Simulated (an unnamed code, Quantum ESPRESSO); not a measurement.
# Be2C (Fm-3m): converging a phonon run, part 2 of 5

Which settings are enough for the phonons of Be2C (Fm-3m)?

Quantum ESPRESSO 7.5; DFT LDA, scalar-relativistic, plane waves, GBRV ultrasoft pseudopotentials.

So far. Step 2 (A first look): A gap of 1.2 eV opens on this mesh, so the crystal is taken as an insulator; the start stands at -8.5 GPa. Step 4 (Ground state): The cell stands at -0.055 GPa, close enough for phonons. The relaxed cell has a = 4.269 Å (conventional setting).

The database entry behind the starting cell differs from later determinations by our own check (0.1 to 0.3 % short, probably kX units), so it need not match the best structure at ambient conditions.

### 5. Linear response at Γ

At q = 0 one unit cell holds all displacements; symmetry groups them into irreducible representations that are solved one by one. The response to a field gives ε∞ and the Born charges, which polar modes need.

ph.in

```
phonons
&INPUTPH
  prefix = 'x'
  outdir = './tmp'
  fildyn = 'g.dyn'
  tr2_ph = 1.0d-18
  epsil  = .true.
/
0.000000000 0.000000000 0.000000000
```

The run is started by

```sh
OMP_NUM_THREADS=1 mpirun -n 4 ph.x -nk 4 -in ph.in > ph.out
```

What it wrote:

```text
[banners, grids, parts of the stress and lines that vanish by symmetry left out]
[banner, memory and clock lines left out]
Program PHONON v.7.5

     ./tmp/x.save/

     IMPORTANT: XC functional enforced from input :
     Exchange-correlation= PZ
                           (   1   1   0   0   0   0   0)
     Any further DFT definition will be discarded
     Please, verify this is what you really want

     G-vector sticks info

     Reading collected, re-writing distributed wavefunctions in ./tmp/

     Number and degeneracy of irreps per q-point
       N         xq(1)         xq(2)         xq(3)   N irreps
       1   0.000000000   0.000000000   0.000000000       3
        3   3   3

     Calculation of q =    0.0000000   0.0000000   0.0000000

     phonons

     bravais-lattice index     =            0
     lattice parameter (alat)  =       5.7050  a.u.
     unit-cell volume          =     131.2986 (a.u.)^3
     number of atoms/cell      =            3
     number of atomic types    =            2
     kinetic-energy cut-off    =      45.0000  Ry
     charge density cut-off    =     270.0000  Ry
     convergence threshold     =      1.0E-18
     beta                      =       0.7000
     number of iterations used =            4
     Exchange-correlation= PZ
                           (   1   1   0   0   0   0   0)

     celldm(1)=    5.70504  celldm(2)=    0.00000  celldm(3)=    0.00000
     celldm(4)=    0.00000  celldm(5)=    0.00000  celldm(6)=    0.00000

     crystal axes: (cart. coord. in units of alat)
               a(1) = ( -0.7071  0.0000  0.7071 )
               a(2) = (  0.0000  0.7071  0.7071 )
               a(3) = ( -0.7071  0.7071  0.0000 )

     reciprocal axes: (cart. coord. in units 2 pi/alat)
               b(1) = ( -0.7071 -0.7071  0.7071 )
               b(2) = (  0.7071  0.7071  0.7071 )
               b(3) = ( -0.7071  0.7071 -0.7071 )

     Atoms inside the unit cell:

     Cartesian axes

     site n.  atom      mass           positions (alat units)
        1  Be      9.0122   tau(    1) = (   -1.06066    1.06066    1.06066  )
        2  Be      9.0122   tau(    2) = (   -0.35355    0.35355    0.35355  )
        3  C      12.0110   tau(    3) = (    0.00000    0.00000    0.00000  )

     Computing dynamical matrix for
                    q = (   0.0000000   0.0000000   0.0000000 )

     49 Sym.Ops. (with q -> -q+G )

     G cutoff =  222.5977  (   9841 G-vectors)     FFT grid: ( 30, 30, 30)
     G cutoff =  148.3985  (   5329 G-vectors)  smooth grid: ( 25, 25, 25)
     number of k points=    72
                       cart. coord. in units 2pi/alat
        k(    1) = (   0.0000000   0.0000000   0.0000000), wk =   0.0011574
        k(    2) = (  -0.0589256   0.0589256  -0.0589256), wk =   0.0092593
        k(    3) = (  -0.1178511   0.1178511  -0.1178511), wk =   0.0092593
        [... further k-points left out ...]

     PseudoPot. # 1 for Be read from file:
     ./pseudo/Be.upf
     Pseudo is Ultrasoft, Zval =  4.0
     Using radial grid of  769 points,  6 beta functions with:
                l(1) =   0
                l(2) =   0
                l(3) =   0
                l(4) =   1
                l(5) =   1
                l(6) =   2
     Q(r) pseudized with 10 coefficients,  rinner =    1.000   1.000   1.000
                                                       1.000   1.000

     PseudoPot. # 2 for C  read from file:
     ./pseudo/C.upf
     Pseudo is Ultrasoft + core correction, Zval =  4.0
     Using radial grid of  721 points,  4 beta functions with:
                l(1) =   0
                l(2) =   0
                l(3) =   1
                l(4) =   1
     Q(r) pseudized with  8 coefficients,  rinner =    1.100   1.100   1.100

     Mode symmetry, O_h (m-3m)  point group:

     Electric field:
     Dielectric constant
     Born effective charges as d Force / d E

     Atomic displacements:
     There are    3 irreducible representations

     Representation     1      3 modes -  To be done

     Representation     2      3 modes -  To be done

     Representation     3      3 modes -  To be done

     Alpha used in Ewald sum =   2.7000

     Electric Fields Calculation

      thresh= 1.000E-02 alpha_mix =  0.700 |ddv_scf|^2 =  1.497E-07

      thresh= 3.870E-05 alpha_mix =  0.700 |ddv_scf|^2 =  1.096E-09

      thresh= 3.311E-06 alpha_mix =  0.700 |ddv_scf|^2 =  5.266E-11

      thresh= 7.256E-07 alpha_mix =  0.700 |ddv_scf|^2 =  1.858E-13

      thresh= 4.310E-08 alpha_mix =  0.700 |ddv_scf|^2 =  1.526E-15

      thresh= 3.906E-09 alpha_mix =  0.700 |ddv_scf|^2 =  2.214E-18

      thresh= 1.488E-10 alpha_mix =  0.700 |ddv_scf|^2 =  6.107E-20

     End of electric fields calculation

          Dielectric constant in cartesian axis

          (       6.853105187       0.000000000      -0.000000000 )
          (      -0.000000000       6.853105187       0.000000000 )
          (      -0.000000000       0.000000000       6.853105187 )

          Effective charges (d Force / dE) in cartesian axis without acoustic sum rule applied (asr)

           atom    1  Be    Mean Z*:        1.53533
      Ex  (        1.53533       -0.00000       -0.00000 )
      Ey  (       -0.00000        1.53533        0.00000 )
      Ez  (        0.00000        0.00000        1.53533 )
           atom    2  Be    Mean Z*:        1.53533
      Ex  (        1.53533       -0.00000        0.00000 )
      Ey  (        0.00000        1.53533        0.00000 )
      Ez  (       -0.00000        0.00000        1.53533 )
           atom    3  C     Mean Z*:       -3.04087
      Ex  (       -3.04087       -0.00000        0.00000 )
      Ey  (       -0.00000       -3.04087        0.00000 )
      Ez  (       -0.00000        0.00000       -3.04087 )

          Effective charges Sum: Mean:        0.02979
              0.02979       -0.00000       -0.00000
             -0.00000        0.02979        0.00000
              0.00000        0.00000        0.02979

          Effective charges (d Force / dE) in cartesian axis with asr applied:
           atom    1  Be    Mean Z*:        1.52540
      E*x (        1.52540        0.00000       -0.00000 )
      E*y (       -0.00000        1.52540       -0.00000 )
      E*z (        0.00000        0.00000        1.52540 )
           atom    2  Be    Mean Z*:        1.52540
      E*x (        1.52540        0.00000       -0.00000 )
      E*y (        0.00000        1.52540       -0.00000 )
      E*z (       -0.00000       -0.00000        1.52540 )
           atom    3  C     Mean Z*:       -3.05080
      E*x (       -3.05080       -0.00000        0.00000 )
      E*y (       -0.00000       -3.05080        0.00000 )
      E*z (       -0.00000        0.00000       -3.05080 )

     Representation #   1 modes #   1   2   3

     Self-consistent Calculation

      thresh= 1.000E-02 alpha_mix =  0.700 |ddv_scf|^2 =  8.983E-07

      thresh= 9.478E-05 alpha_mix =  0.700 |ddv_scf|^2 =  1.188E-08

      thresh= 1.090E-05 alpha_mix =  0.700 |ddv_scf|^2 =  4.200E-10

      thresh= 2.049E-06 alpha_mix =  0.700 |ddv_scf|^2 =  3.994E-13

      thresh= 6.320E-08 alpha_mix =  0.700 |ddv_scf|^2 =  5.618E-16

      thresh= 2.370E-09 alpha_mix =  0.700 |ddv_scf|^2 =  2.864E-17

      thresh= 5.352E-10 alpha_mix =  0.700 |ddv_scf|^2 =  1.802E-20

     End of self-consistent calculation

     Convergence has been achieved

     Representation #   2 modes #   4   5   6

     Self-consistent Calculation

[...]
End of self-consistent calculation

     Convergence has been achieved

     Representation #   3 modes #   7   8   9

     Self-consistent Calculation

[...]
thresh= 6.950E-05 alpha_mix =  0.700 |ddv_scf|^2 =  1.653E-08

      thresh= 1.286E-05 alpha_mix =  0.700 |ddv_scf|^2 =  2.861E-10

      thresh= 1.692E-06 alpha_mix =  0.700 |ddv_scf|^2 =  7.373E-12

      thresh= 2.715E-07 alpha_mix =  0.700 |ddv_scf|^2 =  1.788E-14

      thresh= 1.337E-08 alpha_mix =  0.700 |ddv_scf|^2 =  3.061E-17

      thresh= 5.532E-10 alpha_mix =  0.700 |ddv_scf|^2 =  2.423E-18

      thresh= 1.557E-10 alpha_mix =  0.700 |ddv_scf|^2 =  4.831E-21

     End of self-consistent calculation

     Convergence has been achieved

     Number of q in the star =    1
     List of q in the star:
          1   0.000000000   0.000000000   0.000000000

          Dielectric constant in cartesian axis

          (       6.853105187       0.000000000      -0.000000000 )
          (      -0.000000000       6.853105187       0.000000000 )
          (      -0.000000000       0.000000000       6.853105187 )

          Effective charges (d Force / dE) in cartesian axis without acoustic sum rule applied (asr)

           atom    1  Be    Mean Z*:        1.53533
      Ex  (        1.53533       -0.00000       -0.00000 )
      Ey  (       -0.00000        1.53533        0.00000 )
      Ez  (        0.00000        0.00000        1.53533 )
           atom    2  Be    Mean Z*:        1.53533
      Ex  (        1.53533       -0.00000        0.00000 )
      Ey  (        0.00000        1.53533        0.00000 )
      Ez  (       -0.00000        0.00000        1.53533 )
           atom    3  C     Mean Z*:       -3.04087
      Ex  (       -3.04087       -0.00000        0.00000 )
      Ey  (       -0.00000       -3.04087        0.00000 )
      Ez  (       -0.00000        0.00000       -3.04087 )

          Effective charges Sum: Mean:        0.02979
              0.02979       -0.00000       -0.00000
             -0.00000        0.02979        0.00000
              0.00000        0.00000        0.02979

          Effective charges (d Force / dE) in cartesian axis with asr applied:
           atom    1  Be    Mean Z*:        1.52540
      E*x (        1.52540        0.00000       -0.00000 )
      E*y (       -0.00000        1.52540       -0.00000 )
      E*z (        0.00000        0.00000        1.52540 )
           atom    2  Be    Mean Z*:        1.52540
      E*x (        1.52540        0.00000       -0.00000 )
      E*y (        0.00000        1.52540       -0.00000 )
      E*z (       -0.00000       -0.00000        1.52540 )
           atom    3  C     Mean Z*:       -3.05080
      E*x (       -3.05080       -0.00000        0.00000 )
      E*y (       -0.00000       -3.05080        0.00000 )
      E*z (       -0.00000        0.00000       -3.05080 )

     Diagonalizing the dynamical matrix

     q = (    0.000000000   0.000000000   0.000000000 )

 **************************************************************************
     freq (    1) =       0.419884 [THz] =      14.005815 [cm-1]
     freq (    2) =       0.419884 [THz] =      14.005815 [cm-1]
     freq (    3) =       0.419884 [THz] =      14.005815 [cm-1]
     freq (    4) =      20.251209 [THz] =     675.507616 [cm-1]
     freq (    5) =      20.251209 [THz] =     675.507616 [cm-1]
     freq (    6) =      20.251209 [THz] =     675.507616 [cm-1]
     freq (    7) =      21.678498 [THz] =     723.116867 [cm-1]
     freq (    8) =      21.678498 [THz] =     723.116867 [cm-1]
     freq (    9) =      21.678498 [THz] =     723.116867 [cm-1]
 **************************************************************************

     Mode symmetry, O_h (m-3m)  point group:

     freq (   1-   3) =         14.0  [cm-1]   --> T_1u G_15  G_4- I
     freq (   4-   6) =        675.5  [cm-1]   --> T_1u G_15  G_4- I
     freq (   7-   9) =        723.1  [cm-1]   --> T_2g G_25' G_5+ R
```

This step gave:

| Quantity | Value |
| --- | --- |
| miss of the charge sum rule | 0.02979 e |
| largest acoustic frequency at the zone centre before the sum rule | 14.01 cm⁻¹ |
| highest optical zone-centre mode (no LO-TO term) | 723.1 cm⁻¹ |
| lowest optical zone-centre mode | 675.5 cm⁻¹ |
| mean high-frequency dielectric constant | 6.853 |
| largest Born charge in size (third of the trace) | 3.041 e |

Born charge (rows field, columns displacement), before the sum rule (e), principal values of the symmetric part by kind of site:

```
atom  atoms with these values    low  middle   high   mean
 Be1                        2   1.54    1.54   1.54   1.54
  C3                        1  -3.04   -3.04  -3.04  -3.04
```

In full for C3:

```
-3.04  0.00  0.00
 0.00 -3.04  0.00
 0.00  0.00 -3.04
```

High-frequency dielectric tensor:

```
6.85 0.00 0.00
0.00 6.85 0.00
0.00 0.00 6.85
```

The acoustic modes at Γ come out as far as 14.0 cm⁻¹ from zero, where they should vanish, a sizeable error of basis and grid; the Born charges miss their sum rule by 0.030 e, which is fair.

### 6. Modes with the sum rule

A rigid shift of the crystal must cost nothing, but grids and finite bases break this; the acoustic sum rule is imposed before the matrix is diagonalised again. With Born charges the intensities follow, and the static dielectric tensor.

dynmat.in

```
&INPUT
  fildyn = 'g.dyn'
  asr    = 'simple'
  fileig = 'dynmat.eig'
  lperm  = .true.
/
```

The run is started by

```sh
dynmat.x -in dynmat.in > dynmat.out
```

What it wrote:

```text
[banner, memory and clock lines left out]
Program DYNMAT v.7.5

     Reading Dynamical Matrix from file g.dyn
     ...Force constants read
     ...epsilon and Z* read
     A direction for q was not specified:TO-LO splitting will be absent

     Polarizability (A^3 units)
     multiply by 0.338864 for Clausius-Mossotti correction
         9.062332   -0.000000   -0.000000
         0.000000    9.062332    0.000000
        -0.000000    0.000000    9.062332

     IR activities are in (D/A)^2/amu units

# mode   [cm-1]    [THz]      IR
    1     -0.00   -0.0000    0.0000
    2     -0.00   -0.0000    0.0000
    3      0.00    0.0000    0.0000
    4    675.42   20.2486   29.7914
    5    675.42   20.2486   29.7914
    6    675.42   20.2486   29.7914
    7    722.87   21.6712    0.0000
    8    722.87   21.6712    0.0000
    9    722.87   21.6712    0.0000

Electronic dielectric permittivity tensor (relative, adimensional)
         6.853105   -0.000000   -0.000000
         0.000000    6.853105    0.000000
        -0.000000    0.000000    6.853105

 ... with zone-center polar mode contributions
        14.011762    0.000000   -0.000000
         0.000000   14.011762   -0.000000
        -0.000000   -0.000000   14.011762

[end of the log left out, with the tail of the file of modes that dynmat.x writes under the same name]
```

This step gave:

```
highest optical zone-centre mode (no LO-TO term) : 722.9 cm⁻¹
lowest optical zone-centre mode                  : 675.4 cm⁻¹
mean static dielectric constant                  : 14.01
```

Unit eigenvectors of the mass-weighted matrix after the sum rule; no LO-TO term. Modes at Γ, with each element's share of the kinetic energy:

```
mode  frequency (cm⁻¹)  symmetry  Be %  C %
   1               0.0  acoustic    60   40
   2               0.0  acoustic    60   40
   3               0.0  acoustic    60   40
   4             675.4       T1u    40   60
   5             675.4       T1u    40   60
   6             675.4       T1u    40   60
   7             722.9       T2g   100    0
   8             722.9       T2g   100    0
   9             722.9       T2g   100    0
```

Displacements in mode 4 (675.4 cm⁻¹), the largest set to 1:
```
Be1  0.00  0.00 -0.67
Be2  0.00  0.00 -0.67
C3   0.00  0.00  1.00
```

Displacements in mode 9 (722.9 cm⁻¹), the largest set to 1:
```
Be1 -0.01  0.02  1.00
Be2  0.01 -0.02 -1.00
C3   0.00  0.00  0.00
```

Degenerate modes summed, no LO-TO term. Lines of the infrared spectrum (strongest = 100):

```
position (cm⁻¹)  lines merged  label  IR intensity, relative
            675             3    T1u                     100
            723             3    T2g                     0.0
```

Static dielectric tensor (ions relaxed, fixed cell):

```
14.01  0.00  0.00
 0.00 14.01  0.00
 0.00  0.00 14.01
```

The rule moves no optical mode by more than 0.3 cm⁻¹.

### 7. The LO-TO splitting (1 0 0)

A longitudinal polar mode sets up a macroscopic field that stiffens it; the term hangs on the direction from which q goes to zero.

dynmat.in

```
&INPUT
  fildyn = 'g.dyn'
  asr    = 'simple'
  fileig = 'dynmat.eig'
  q(1)   = 1.0
  q(2)   = 0.0
  q(3)   = 0.0
/
```

The run is started by

```sh
dynmat.x -in dynmat.in > dynmat.out
```

What it wrote:

```text
[banner, memory and clock lines left out]
Program DYNMAT v.7.5

     Reading Dynamical Matrix from file g.dyn
     ...Force constants read
     ...epsilon and Z* read

     Polarizability (A^3 units)
     multiply by 0.338864 for Clausius-Mossotti correction
         9.062332   -0.000000   -0.000000
         0.000000    9.062332    0.000000
        -0.000000    0.000000    9.062332

     IR activities are in (D/A)^2/amu units

# mode   [cm-1]    [THz]      IR
    1     -0.00   -0.0000    0.0000
    2     -0.00   -0.0000    0.0000
    3      0.00    0.0000    0.0000
    4    675.42   20.2486   29.7914
    5    675.42   20.2486   29.7914
    6    722.87   21.6712    0.0000
    7    722.87   21.6712    0.0000
    8    722.87   21.6712    0.0000
    9    965.78   28.9533   29.7914

[end of the log left out, with the tail of the file of modes that dynmat.x writes under the same name]
```

Numbers from this step:

```
highest mode moved by the LO-TO term : 965.8 cm⁻¹
```

Zone-centre frequencies as printed; negative means imaginary. Modes:

```
mode  frequency (cm⁻¹)
   1                 0
   2                 0
   3                 0
   4             675.4
   5             675.4
   6             722.9
   7             722.9
   8             722.9
   9             965.8
```

The field moves one mode, from 675 to 966 cm⁻¹; the others stay.

### 8. Self-consistent run for the response, ecutrho 180 Ry

The density cutoff sets the real-space grid. Four times the wave cutoff is exact for the density of norm-conserving files; finer grids help exchange and correlation, core corrections and augmentation charges.

scf.in

```
&CONTROL
  calculation = 'scf'
  prefix      = 'x'
  outdir      = './tmp'
  pseudo_dir  = './pseudo'
  tprnfor     = .true.
  tstress     = .true.
/
&SYSTEM
  ibrav       = 0
  nat         = 3
  ntyp        = 2
  ecutwfc     = 45.0
  occupations = 'fixed'
  nbnd        = 8
/
&ELECTRONS
  conv_thr         = 1.0d-12
  mixing_beta      = 0.7
  electron_maxstep = 100
/
ATOMIC_SPECIES
 Be      9.0122  Be.upf
 C      12.0110  C.upf
CELL_PARAMETERS angstrom
    -2.134737624    0.000000000    2.134737624
     0.000000000    2.134737624    2.134737624
    -2.134737624    2.134737624    0.000000000
ATOMIC_POSITIONS crystal
 Be     0.750000000   0.750000000   0.750000000
 Be     0.250000000   0.250000000   0.250000000
 C      0.000000000   0.000000000   0.000000000
K_POINTS automatic
 12 12 12 0 0 0
```

The run is started by

```sh
OMP_NUM_THREADS=1 mpirun -n 4 pw.x -nk 4 -in scf.in > scf.out
```

What it wrote:

```text
[banners, grids, parts of the stress and lines that vanish by symmetry left out]
[banner, memory and clock lines left out]
Program PWSCF v.7.5

[...]
kinetic-energy cutoff     =      45.0000  Ry
     charge density cutoff     =     180.0000  Ry
     scf convergence threshold =      1.0E-12
[...]
Exchange-correlation= SLA  PZ   NOGX NOGC
                           (   1   1   0   0   0   0   0)
[...]
48 Sym. Ops., with inversion, found
[...]
number of k points=    72
[...]
End of self-consistent calculation
[...]
highest occupied, lowest unoccupied level (ev):    10.3365   11.5409
!    total energy              =     -67.58314748 Ry
[...]
convergence has been achieved in  14 iterations
[...]
atom    1 type  1   force =    -0.00000000   -0.00000000   -0.00000000
     atom    2 type  1   force =     0.00000000    0.00000000    0.00000000
     atom    3 type  2   force =     0.00000000    0.00000000   -0.00000000
     Total force =     0.000000     Total SCF correction =     0.000000
[...]
total   stress  (Ry/bohr**3)                   (kbar)     P=       -0.48
[...]
XML data file, charge density, pseudopotentials, collected wavefunctions
```

(Part 2 of 5 ends here.)

[Host names and launcher messages were left out of these logs when they were recorded.]

[Logs are printed without paths, hosts, clocks, repeated set-up lines and the standing remarks that a program may print on its own settings, such as how far it seeks lower states.]

[Hosts, paths, dates, database ids (printed as entryN), source tags and the programs' standing remarks are cut or masked in the printed files.]
